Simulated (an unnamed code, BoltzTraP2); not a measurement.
# Strain and the band edges of CaGaSiH

What does a small strain do to the gap and valleys of CaGaSiH?

Method: DFT PBEsol, scalar-relativistic, plane waves, PAW, in the unnamed code.

**1. Set-up**

Symmetry: P3m1, No. 156, trigonal system. Conventional cell: a = 4.091 Å, b = 4.091 Å, c = 4.763 Å, α = 90.00°, β = 90.00°, γ = 120.00°. Nearest to Ca lie 3 H at 2.39 Å and 3 Si at 3.14 Å and 3 Ga at 3.17 Å. Nearest to Ga lie 1 H at 1.75 Å and 3 Si at 2.43 Å. Nearest to Si lie 3 Ga at 2.43 Å and 3 Ca at 3.14 Å. H has 1 Ga at 1.75 Å and 3 Ca at 2.39 Å nearest. Farther neighbours are not listed.

**2. The cell as tabulated**

The cell keeps its given size, so that the results do not carry the functional's error in volume. The ions relax in it.

The input, input.yaml:

```yaml
crystal:
  lattice:
    - [4.0911, 0.0, 0.0]
    - [-2.04555, 3.542997, 0.0]
    - [0.0, 0.0, 4.7628]
  atoms:
    - { symbol: Ca, position: [0.333333, 0.666667, 0.0] }
    - { symbol: Ga, position: [0.0, 0.0, 0.5568] }
    - { symbol: Si, position: [0.666667, 0.333333, 0.4337] }
    - { symbol: H, position: [0.0, 0.0, 0.925] }
kpoints:
  mp_grid: { grid: [12, 12, 8] }
hamiltonian:
  xc: pbesol
scf:
  occupations: { method: gaussian, width: 0.01 }
output:
  forces: true
  stress: true
  eigenvalues: true
  populations: true
  write_density: true
  write_potential: true
  elf: true
  volumetric_format: npy
relax:
  adjacent_minimum: "off"
  f_tol: 0.001
  max_steps: 60
```

The run is started by

```bash
> dft run input.yaml --threads 2 --pin off --max-ram 5120MiB --backend cpu --events-out ev --progress --plain --runs-dir out
```

Numbers of over 12 decimals in the logs are rounded to 6 here.

Output:

```text
[...]
atoms:
    - { symbol: Ca, position: [0.333333, 0.666667, -0.00187994] }
    - { symbol: Ga, position: [0, 0, 0.556423] }
    - { symbol: Si, position: [0.666667, 0.333333, 0.435067] }
    - { symbol: H, position: [0, 0, 0.925890] }
--- Löwdin populations: 4 sites ---
  site symbol       q [e]
     0     Ca      8.2655
     1     Ga     13.5339
     2     Si      4.6175
     3      H      1.2781
  spilling = 0.010896 (of n_electrons = 28.000000)
[key lines of the parts left out:]
SCF converged after 2 iterations
Free energy (F): -6175.736582 eV
Fermi energy:    8.046334 eV
P = ⅓ Tr σ = -2.3056 GPa (-23.056 kbar)
```

Elapsed: 38 s, on 2 threads of Arm Neoverse V2, shared host; peak memory 0.5 GiB; 76 s of CPU time.

Step by step:

```
step  energy less that of the first step (eV)  largest force component (eV/Å)
   1                                   0.0000                          0.0300
   2                                   0.0005                          0.0620
   3                                  -0.0002                          0.0106
   4                                  -0.0003                          0.0047
   5                                  -0.0003                          0.0007
   6                                  -0.0003                          0.0007
```

Relaxation step 2 was tried and not accepted.

Forces are held to the 6 operations that the run works with; a distortion that breaks them can't arise in this run.

The relaxed structure:

```xyz
4
Lattice="4.0911 0.0000 0.0000 -2.0456 3.5430 0.0000 0.0000 0.0000 4.7628" Properties=species:S:1:pos:R:3 pbc="T T T"
Ca    0.0000    2.3620   -0.0090
Ga    0.0000    0.0000    2.6501
Si    2.0456    1.1810    2.0721
H     0.0000    0.0000    4.4098
```

This step gave:

```
free energy                         : -6175.7366 eV
pressure                            : -2.306 GPa
energy per atom                     : -1543.9341 eV
volume per atom                     : 17.26 Å³
VBM k                               : 0, 0, -0.5
CBM k                               : 0, -0.5, 0
gap on the ground-state mesh        : 0.1673 eV
direct gap on the ground-state mesh : 1.292 eV
```

**3. Curvature at the band edges**

Central differences along 13 directions give the curvature at each extremum. Two step lengths are used, which the caption names.

The input, input.yaml:

```yaml
crystal:
  lattice:
    - [4.0911002717, 0.0, 0.0]
    - [-2.0455501358, 3.5429967647, 0.0]
    - [0.0, 0.0, 4.7628]
  atoms:
    - { symbol: Ca, position: [0.3333333333, 0.6666666667, -0.001879937] }
    - { symbol: Ga, position: [0.0, 0.0, 0.5564226701] }
    - { symbol: Si, position: [0.6666666667, 0.3333333333, 0.4350671662] }
    - { symbol: H, position: [0.0, 0.0, 0.9258901007] }
kpoints:
  mp_grid: { grid: [12, 12, 8] }
hamiltonian:
  xc: pbesol
scf:
  occupations: { method: gaussian, width: 0.01 }
  n_extra_bands: 10
output:
  eigenvalues: true
  eigenstates:
    kpoints:
      - [0.0, -0.5, 0.0]
      - [0.005208951, -0.502604475, 0.0]
      - [0.0, -0.495488916, 0.0]
      - [0.0, -0.5, 0.006064185]
      - [0.003683284, -0.498651824, 0.0]
      - [0.003683284, -0.50503146, 0.0]
      - [0.003683284, -0.501841642, 0.004288027]
      - [0.003683284, -0.501841642, -0.004288027]
      [... 204 more points cut here ...]
checkpoint:
  read: start.run
  write: ck
  compress: false
  write_wavefunctions: false
  write_every: 100000
```

Output:

```text
Warning: checkpoint.read: basis.xc_grid differs: saved 2, current 1 (points along each axis for each point of the dense box; where the key is left out runs that use forces, runs that use the stress, dielectric runs by a finite field, finite-displacement phonons, runs of phonons.displacement_patterns under a GGA or a meta-GGA, phonons by method: dfpt, dielectric runs by the response, runs on support functions, runs on [...]
[...]
--- Band table (eV; the first three rows and the last of 131) ---
  k-point 0: bands = [... 10 lower, 3.2207, 5.6438, 7.0866, 7.0866, 8.9310, 10.7814, 10.7814, 11.3598, ... 6 higher]
  k-point 1: bands = [... 10 lower, 2.7826, 6.0899, 7.1483, 7.1483, 9.0327, 10.3273, 10.3273, 11.3181, ... 6 higher]
  k-point 2: bands = [... 10 lower, 1.9979, 6.8973, 7.3169, 7.3169, 9.2755, 9.8129, 9.8129, 10.8511, ... 6 higher]
  k-point 130: bands = [... 10 lower, 0.5122, 3.1378, 4.1308, 5.9638, 9.4265, 11.4683, 11.5392, 11.7723, ... 6 higher]
[key lines of the parts left out:]
SCF converged after 3 iterations
Free energy (F): -6175.736594 eV
Fermi energy:    8.046350 eV
```

The job ended after 17 s (2 threads; peak memory 0.5 GiB; 33 s of CPU time).

Numbers from this step:

- gap: 0.1672 eV
- gap on the ground-state mesh: 0.1672 eV
- least direct gap at the extrema: 1.292 eV

Principal masses from central differences at 0.008 and 0.03 1/Å; none where several bands meet, where no mass tensor could be fitted or where the gap at the point is too small for a parabola. Band extrema:

```
      band  point      k1      k2    k3  valleys in the zone  degeneracy  E - E_VBM (eV)  direct gap there (eV)  m1 (m_e)  m2 (m_e)  m3 (m_e)  DOS mass of one valley (m_e)  conductivity mass (m_e)  non-parabolicity (1/eV)
conduction      M       0    -0.5     0                    3           1          0.1672                  1.292     0.129     0.278      2.65                         0.457                    0.256                        -
conduction      K  0.3333  0.3333     0                    2           1          0.3496                  1.337     0.182       0.6       0.6                         0.403                     0.34                        -
conduction      Γ       0       0     0                    1           1           0.968                  1.844     0.108     0.108     0.977                         0.225                    0.153                     0.61
   valence      A       0       0  -0.5                    1           1               0                  1.341     0.254      0.32      0.32                         0.296                    0.294                        -
```

The refined gap is 0.167 eV, within a few meV of the value on the ground-state mesh.

**4. Strained cell: uniform, +0.5 %**

Uniform scaling of the cell gives the volume potentials and the stiffness against it.

The cell differs from the one that the last finished run ended in (a 4.091 → 4.112 Å, b 4.091 → 4.112 Å, c 4.763 → 4.787 Å).

The input, input.yaml:

```yaml
crystal:
  lattice:
    - [4.111555773, 0.0, 0.0]
    - [-2.0557778865, 3.5607117485, 0.0]
    - [0.0, 0.0, 4.786614]
  atoms:
    - { symbol: Ca, position: [0.3333333333, 0.6666666667, -0.001879937] }
    - { symbol: Ga, position: [0.0, 0.0, 0.5564226701] }
    - { symbol: Si, position: [0.6666666667, 0.3333333333, 0.4350671662] }
    - { symbol: H, position: [0.0, 0.0, 0.9258901007] }
kpoints:
  mp_grid: { grid: [9, 9, 6] }
hamiltonian:
  xc: pbesol
scf:
  occupations: { method: gaussian, width: 0.01 }
  n_extra_bands: 7
output:
  forces: true
  stress: true
  eigenvalues: true
  eigenstates:
    kpoints:
      - [0.5, 0.5, 0.0]
      - [0.0, 0.5, 0.0]
      - [0.5, 0.0, 0.0]
      - [0.333333333, 0.333333333, 0.0]
      - [0.0, 0.0, 0.5]
  write_potential: true
  volumetric_format: npy
relax:
  adjacent_minimum: "off"
  f_tol: 0.002
  max_steps: 30
```

Output:

```text
[...]
Crystal: 4 atoms, lattice volume = 70.076 Å³
Basis set: ecut = 420 eV, 1347 PW (Γ), exchange–correlation on 60×60×64 points (8 copies of the dense FFT grid, shifted against one another)
Bands: 21, of which v1, the nominal top of the filled ones, is band 14 counted from 1 (13 counted from 0)
Symmetry: 6 space group operations
[...]
--- Relaxed structure (6 steps of the walk, 5 accepted, 0 SCFs on fresh bases) ---
  F+E_penalty+E_count = -6175.71768623 eV   max|allowed force component| = 4.857e-5 eV/Å
  atoms:
    - { symbol: Ca, position: [0.333333, 0.666667, -0.00126565] }
    - { symbol: Ga, position: [0, 0, 0.556486] }
    - { symbol: Si, position: [0.666667, 0.333333, 0.435707] }
    - { symbol: H, position: [0, 0, 0.924573] }
[key lines of the parts left out:]
SCF converged after 4 iterations
Free energy (F): -6175.717686 eV
Fermi energy:    7.917032 eV
P = ⅓ Tr σ = -3.1034 GPa (-31.034 kbar)
```

It took 21 s on 2 threads; peak memory 0.43 GiB.

The steps of the relaxation:

```
step  energy less that of the first step (eV)  largest force component (eV/Å)
   1                                   0.0000                          0.0332
   2                                  -0.0001                          0.0124
   3                                  -0.0001                          0.0058
   4                                  -0.0001                          0.0022
   5                                  -0.0001                          0.0042
   6                                  -0.0001                          0.0000
```

Relaxation step 5 was tried and not accepted.

Forces are held to the 6 operations that the run works with; a distortion that breaks them can't arise in this run.

Final coordinates:

```xyz
4
Lattice="4.1116 0.0000 0.0000 -2.0558 3.5607 0.0000 0.0000 0.0000 4.7866" Properties=species:S:1:pos:R:3 pbc="T T T"
Ca    0.0000    2.3738   -0.0061
Ga    0.0000    0.0000    2.6637
Si    2.0558    1.1869    2.0856
H     0.0000    0.0000    4.4256
```

From the run's Fermi level; bands 1 to 14 are filled. Levels at the listed points:

```
    k1      k2   k3  band 12 (eV)  band 13 (eV)  band 14 (eV)  band 15 (eV)  band 16 (eV)  band 17 (eV)
   0.5     0.5    0        -3.571        -2.167        -1.211        0.0611         1.186         2.108
     0     0.5    0        -3.571        -2.167        -1.211        0.0611         1.186         2.108
   0.5       0    0        -3.571        -2.167        -1.211        0.0611         1.186         2.108
0.3333  0.3333    0        -4.461        -3.104        -1.078        0.2647         1.965         3.092
     0       0  0.5        -0.443        -0.443       -0.1149         1.153         1.234         1.234
```

The pressure is -3.10 GPa.

**5. Strained cell: uniform, -0.5 %**

The same strain reversed: the difference of the two runs gives the linear term.

The cell differs from the one that the last finished run ended in (a 4.112 → 4.071 Å, b 4.112 → 4.071 Å, c 4.787 → 4.739 Å).

input.yaml: that of step 4 with these lines changed.

```diff
@@ -2,5 +2,5 @@
   lattice:
-    - [4.111555773, 0.0, 0.0]
-    - [-2.0557778865, 3.5607117485, 0.0]
-    - [0.0, 0.0, 4.786614]
+    - [4.0706447703, 0.0, 0.0]
+    - [-2.0353223852, 3.5252817809, 0.0]
+    - [0.0, 0.0, 4.738986]
   atoms:
```

Output:

```text
[...]
Crystal: 4 atoms, lattice volume = 68.005 Å³
Basis set: ecut = 420 eV, 1323 PW (Γ), exchange–correlation on 60×60×64 points (8 copies of the dense FFT grid, shifted against one another)
Bands: 21, of which v1, the nominal top of the filled ones, is band 14 counted from 1 (13 counted from 0)
Symmetry: 6 space group operations
[...]
--- Relaxed structure (6 steps of the walk, 6 accepted, 0 SCFs on fresh bases) ---
  F+E_penalty+E_count = -6175.74747055 eV   max|allowed force component| = 2.222e-5 eV/Å
  atoms:
    - { symbol: Ca, position: [0.333333, 0.666667, -0.00248013] }
    - { symbol: Ga, position: [0, 0, 0.556319] }
    - { symbol: Si, position: [0.666667, 0.333333, 0.434476] }
    - { symbol: H, position: [0, 0, 0.927186] }
[key lines of the parts left out:]
SCF converged after 3 iterations
Free energy (F): -6175.747471 eV
Fermi energy:    8.234626 eV
P = ⅓ Tr σ = -1.4605 GPa (-14.605 kbar)
```

It took 21 s on 2 threads; peak memory 0.42 GiB.

Relaxation path:

```
step  energy less that of the first step (eV)  largest force component (eV/Å)
   1                                   0.0000                          0.0347
   2                                  -0.0001                          0.0130
   3                                  -0.0001                          0.0069
   4                                  -0.0001                          0.0027
   5                                  -0.0001                          0.0028
   6                                  -0.0001                          0.0000
```

Forces are held to the 6 operations that the run works with; a distortion that breaks them can't arise in this run.

Final coordinates:

```xyz
4
Lattice="4.0706 0.0000 0.0000 -2.0353 3.5253 0.0000 0.0000 0.0000 4.7390" Properties=species:S:1:pos:R:3 pbc="T T T"
Ca    0.0000    2.3502   -0.0118
Ga    0.0000    0.0000    2.6364
Si    2.0353    1.1751    2.0590
H     0.0000    0.0000    4.3939
```

From the run's Fermi level; bands 1 to 14 are filled. Levels at the listed points:

```
    k1      k2   k3  band 12 (eV)  band 13 (eV)  band 14 (eV)  band 15 (eV)  band 16 (eV)  band 17 (eV)
   0.5     0.5    0        -3.616        -2.205        -1.262        0.0499         1.235         2.169
     0     0.5    0        -3.616        -2.205        -1.262        0.0499         1.235         2.169
   0.5       0    0        -3.616        -2.205        -1.262        0.0499         1.235         2.169
0.3333  0.3333    0        -4.569        -3.128         -1.12        0.2114         1.987          3.14
     0       0  0.5       -0.4317       -0.4317       -0.1074         1.226         1.226         1.358
```

The pressure is -1.46 GPa.

**6. Strained cell: along x, +0.5 %**

A stretch along x gives the potentials and stresses for that axis.

The cell differs from the one that the last finished run ended in (a 4.071 → 4.112 Å, b 4.071 → 4.096 Å, c 4.739 → 4.763 Å).

input.yaml: that of step 5 with these lines changed.

```diff
@@ -2,5 +2,5 @@
   lattice:
-    - [4.0706447703, 0.0, 0.0]
-    - [-2.0353223852, 3.5252817809, 0.0]
-    - [0.0, 0.0, 4.738986]
+    - [4.111555773, 0.0, 0.0]
+    - [-2.0557778865, 3.5429967647, 0.0]
+    - [0.0, 0.0, 4.7628]
   atoms:
```

Output:

```text
[...]
Crystal: 4 atoms, lattice volume = 69.381 Å³
Basis set: ecut = 420 eV, 1347 PW (Γ), exchange–correlation on 60×60×64 points (8 copies of the dense FFT grid, shifted against one another)
Bands: 21, of which v1, the nominal top of the filled ones, is band 14 counted from 1 (13 counted from 0)
Symmetry: 2 space group operations
[...]
--- Relaxed structure (5 steps of the walk, 4 accepted, 0 SCFs on fresh bases) ---
  F+E_penalty+E_count = -6175.72950730 eV   max|allowed force component| = 5.557e-5 eV/Å
  atoms:
    - { symbol: Ca, position: [0.333672, 0.667344, -0.00176342] }
    - { symbol: Ga, position: [-2.2568823799172675e-5, -4.513764759834535e-5, 0.556264] }
    - { symbol: Si, position: [0.666288, 0.332577, 0.435254] }
    - { symbol: H, position: [6.192998266248694e-5, 0.00012386, 0.925745] }
[key lines of the parts left out:]
SCF converged after 3 iterations
Free energy (F): -6175.729507 eV
Fermi energy:    8.012780 eV
P = ⅓ Tr σ = -2.6364 GPa (-26.364 kbar)
```

The job ended after 41 s (2 threads; peak memory 0.52 GiB).

No atom moved by 0.005 Å in the relaxation.

From the run's Fermi level; bands 1 to 14 are filled. Levels at the listed points:

```
    k1      k2   k3  band 12 (eV)  band 13 (eV)  band 14 (eV)  band 15 (eV)  band 16 (eV)  band 17 (eV)
   0.5     0.5    0        -3.565        -2.162        -1.213        0.0712         1.221         2.144
     0     0.5    0        -3.568        -2.208        -1.206        0.0431          1.21         2.156
   0.5       0    0        -3.565        -2.162        -1.213        0.0712         1.221         2.144
0.3333  0.3333    0        -4.489         -3.09        -1.075        0.2616         1.991         3.108
     0       0  0.5       -0.4565       -0.4217       -0.0971         1.184          1.22         1.266
```

**7. Strained cell: along x, -0.5 %**

The same strain reversed: the difference of the two runs gives the linear term.

The cell differs from the one that the last finished run ended in (a 4.112 → 4.071 Å, b 4.096 → 4.086 Å, γ 120.1 → 119.9°).

input.yaml: that of step 6 with these lines changed.

```diff
@@ -2,4 +2,4 @@
   lattice:
-    - [4.111555773, 0.0, 0.0]
-    - [-2.0557778865, 3.5429967647, 0.0]
+    - [4.0706447703, 0.0, 0.0]
+    - [-2.0353223852, 3.5429967647, 0.0]
     - [0.0, 0.0, 4.7628]
```

Output:

```text
[...]
Crystal: 4 atoms, lattice volume = 68.690 Å³
Basis set: ecut = 420 eV, 1347 PW (Γ), exchange–correlation on 60×60×64 points (8 copies of the dense FFT grid, shifted against one another)
Bands: 21, of which v1, the nominal top of the filled ones, is band 14 counted from 1 (13 counted from 0)
Symmetry: 2 space group operations
[...]
--- Relaxed structure (5 steps of the walk, 4 accepted, 0 SCFs on fresh bases) ---
  F+E_penalty+E_count = -6175.73953749 eV   max|allowed force component| = 1.544e-4 eV/Å
  atoms:
    - { symbol: Ca, position: [0.332980, 0.665961, -0.00199486] }
    - { symbol: Ga, position: [8.548920435333617e-6, 1.7097840870667257e-5, 0.556530] }
    - { symbol: Si, position: [0.667047, 0.334095, 0.434961] }
    - { symbol: H, position: [-3.6444463090242685e-5, -7.288892618048533e-5, 0.926005] }
[key lines of the parts left out:]
SCF converged after 4 iterations
Free energy (F): -6175.739537 eV
Fermi energy:    8.122157 eV
P = ⅓ Tr σ = -1.9731 GPa (-19.731 kbar)
```

Wall time 40 s (2 threads); peak memory 0.52 GiB.

Hardly anything moved in the relaxation; the energy changed by under 0.2 meV an atom.

From the run's Fermi level; bands 1 to 14 are filled. Levels at the listed points:

```
    k1      k2   k3  band 12 (eV)  band 13 (eV)  band 14 (eV)  band 15 (eV)  band 16 (eV)  band 17 (eV)
   0.5     0.5    0        -3.608        -2.196        -1.245        0.0548         1.213         2.146
     0     0.5    0        -3.605        -2.149        -1.252        0.0809         1.226         2.135
   0.5       0    0        -3.608        -2.196        -1.245        0.0548         1.213         2.146
0.3333  0.3333    0        -4.526        -3.127        -1.108        0.2294         1.976         3.139
     0       0  0.5       -0.4404       -0.4033       -0.1113         1.218         1.255         1.329
```

[end of part 1 of 2]

[Launcher and loader lines and one remark on files are left out of these logs.]

[Logs are printed without paths, hosts, clocks, repeated set-up lines and the standing remarks that a program may print on its own settings, such as how far it seeks lower states.]

[Hosts, paths, dates, database ids (printed as entryN), source tags and the programs' standing remarks are cut or masked in the printed files.]
